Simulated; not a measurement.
# MgH2O2 (model structure): what the settings do to the optical spectrum, part 2 of 2

Settings are changed, step by step, from a base run on MgH2O2 (model structure). The structure is a model built here, which may or may not match a known phase.

DFT, PBE, plane-wave PAW, default files, scalar-relativistic, independent-particle optical response without local fields.

So far. Step 4 (Line width, 0.2 eV): The static polarisability hardly moves (0.6331 to 0.6338 Å), the least direct gap stays at 3.36 eV and the onset stays at 3.36 eV, in 71 % of the base run's time. Step 5 (Biaxial strain, x +4.0 %, y +4.0 %): The static polarisability goes from 0.633 to 0.636 Å, the least direct gap goes from 3.36 to 3.49 eV and the onset goes from 3.36 to 3.49 eV, in 72 % of the base run's time.

## 7. Sum at the mesh points, 13×13×1 (continued)

The absorbance of the free sheet has structure finer than the step of the table below, so its rows give means over 0.25 eV, whole bins alone (the curve runs from 0 to 10 eV). Peaks (eV: height): base run 3.500: 0.968, 6.450: 1.45, 8.600: 2.88; sum at the mesh points, 13×13×1 6.500: 1.70, 7.150: 1.84, 7.450: 2.26, 8.200: 1.84, 8.650: 3.33, 9.100: 3.41, 9.550: 3.85.

The runs together. Table of absorbance of the free sheet by photon energy; means over each step:

```
photon energy (eV)  base run (%)  sum at the mesh points, 13×13×1 (%)
              3.00        8.7e-5                               2.9e-4
              3.25         0.161                                0.180
              3.50         0.881                                0.853
              3.75         0.803                                0.817
              4.00         0.669                                0.727
              4.25         0.635                                0.351
              4.50         0.708                                 1.09
              4.75         0.722                                0.571
              5.00         0.745                                0.505
              5.25         0.661                                 1.04
              5.50         0.599                                0.500
              5.75         0.558                                0.376
              6.00         0.539                                0.652
              6.25         0.870                                0.936
              6.50          1.42                                 1.45
              6.75          1.33                                 1.14
              7.00          1.25                                 1.24
              7.25          1.21                                 1.27
              7.50          1.23                                 1.60
              7.75          1.29                                0.710
              8.00          1.04                                 1.01
              8.25          1.03                                 1.60
              8.50          2.41                                 2.21
              8.75          2.84                                 2.59
              9.00          2.74                                 2.99
              9.25          2.62                                 2.27
              9.50          2.69                                 3.20
              9.75          2.57                                 2.58
```

The static polarisability stays at 0.633 Å and the least direct gap stays at 3.36 eV, in 37 % of the base run's time.

## 8. Uniaxial strain, x +4.0 %

The input, input.yaml:

```yaml
crystal:
  lattice:
    - [3.3133052258, 0.0108168484, 0.0]
    - [1.6465966386, 2.7646258422, 0.0]
    - [0.0, 0.0, 19.0]
  atoms:
    - { symbol: Mg, position: [0.331727042, 0.331727042, 0.5] }
    - { symbol: O, position: [0.665060967, 0.665060967, 0.4455672985] }
    - { symbol: O, position: [-0.001606883, -0.001606883, 0.5544327015] }
    - { symbol: H, position: [0.665089059, 0.665089059, 0.3948351458] }
    - { symbol: H, position: [0.998365025, 0.998365025, 0.6051648542] }
kpoints:
  mp_grid: { grid: [9, 10, 1] }
scf:
  occupations: { method: fixed }
hamiltonian:
  xc: pbe
  pseudopotentials: { kind: paw }
output:
  optics:
    e_range: [0, 10]
    de: 0.05
    sigma: 0.1
    nscf_kmesh: { grid: [14, 14, 1] }
    bands: { spectra_wanted_up_to: 10 }
```

The run is started by

```console
> dft run input.yaml --threads 4 --pin off --max-ram 8192MiB --backend cpu --events-out ev --progress --plain --runs-dir out
```

Run time: 21 s. Hardware: 4 threads of Intel Xeon Platinum 8375C at 2.90GHz (Ice Lake), shared host; peak memory 1.2 GiB.

Read-outs, printed or worked out from the files:

| Property | Result |
| --- | --- |
| static polarisability along x | 0.6396 Å |
| onset (0.5 % absorbance, or the direct gap if higher) | 3.461 eV |
| strongest absorbance peak | 8.620 eV |
| peak absorbance | 3.253 % |
| least direct gap on the mesh | 3.389 eV |
| spectra valid up to | 14.08 eV |
| program's estimate of the k-sum error in Im epsilon | 0.14 % |
| electrons in the f-sum | 5.767 |

The atoms keep their fractional positions in the strained cell; they aren't relaxed.

The static polarisability goes from 0.633 to 0.640 Å, the least direct gap goes from 3.36 to 3.39 eV, the onset goes from 3.36 to 3.46 eV and the strongest peak hardly moves (8.614 to 8.620 eV), at about the same cost.

## 9. Cost and result

Missteps, static runs and runs along another axis are left out of this table.

Times are for 4 threads of Intel Xeon Platinum 8375C at 2.90GHz (Ice Lake), shared host. Results by setting:

```
no.                                                run  least direct gap on the mesh (eV)  static polarisability along x (Å)   time  memory (GiB)
  1                                           spectrum                              3.362                             0.6331   20 s          0.91
  2                                 line width, 0.2 eV                              3.362                             0.6338   14 s          0.89
  3                 biaxial strain, x +4.0 %, y +4.0 %                              3.492                             0.6361   14 s          0.94
  4  sum at the mesh points, 13×13×1 (k not converged)                              3.362                             0.6334  7.4 s          0.64
  5                          uniaxial strain, x +4.0 %                              3.389                             0.6396   21 s           1.2
```

## 10. Results

| Property | Result |
| --- | --- |
| static polarisability along x | 0.633 Å |
| onset (0.5 % absorbance, or the direct gap if higher) | 3.36 eV |
| strongest absorbance peak | 8.61 eV |
| peak absorbance | 2.88 % |

**Reading.** The static polarisability, missteps apart, moves most in “uniaxial strain, x +4.0 %” (+1 %). It changes by under 1 % in “biaxial strain, x +4.0 %, y +4.0 %”, “line width, 0.2 eV” and “sum at the mesh points, 13×13×1”. In the base run the highest peak of the absorbance is 2.9 % of normally incident light, at 8.61 eV (E ∥ x, up to 10 eV). Across the runs of step 9 the least direct gap on the mesh runs from 3.36 eV (spectrum) to 3.49 eV (biaxial strain, x +4.0 %, y +4.0 %), while the wall time spans a factor of 2.8. Excitons and phonon-assisted transitions are missing, and so are local fields; PBE gaps are as a rule too small, which pulls the onset down and the polarisability up. In the base run ε includes the program's bounded estimate of what the bands above those summed add. In the base run the cell is 19.0 Å high, and the in-plane polarisability is (ε − 1) times that height over 4π; a run in another cell uses its own height.

[Logs are printed without paths, hosts, clocks, repeated set-up lines and the standing remarks that a program may print on its own settings, such as how far it seeks lower states.]

[Hosts, paths, dates, database ids (printed as entryN), source tags and the programs' standing remarks are cut or masked in the printed files.]
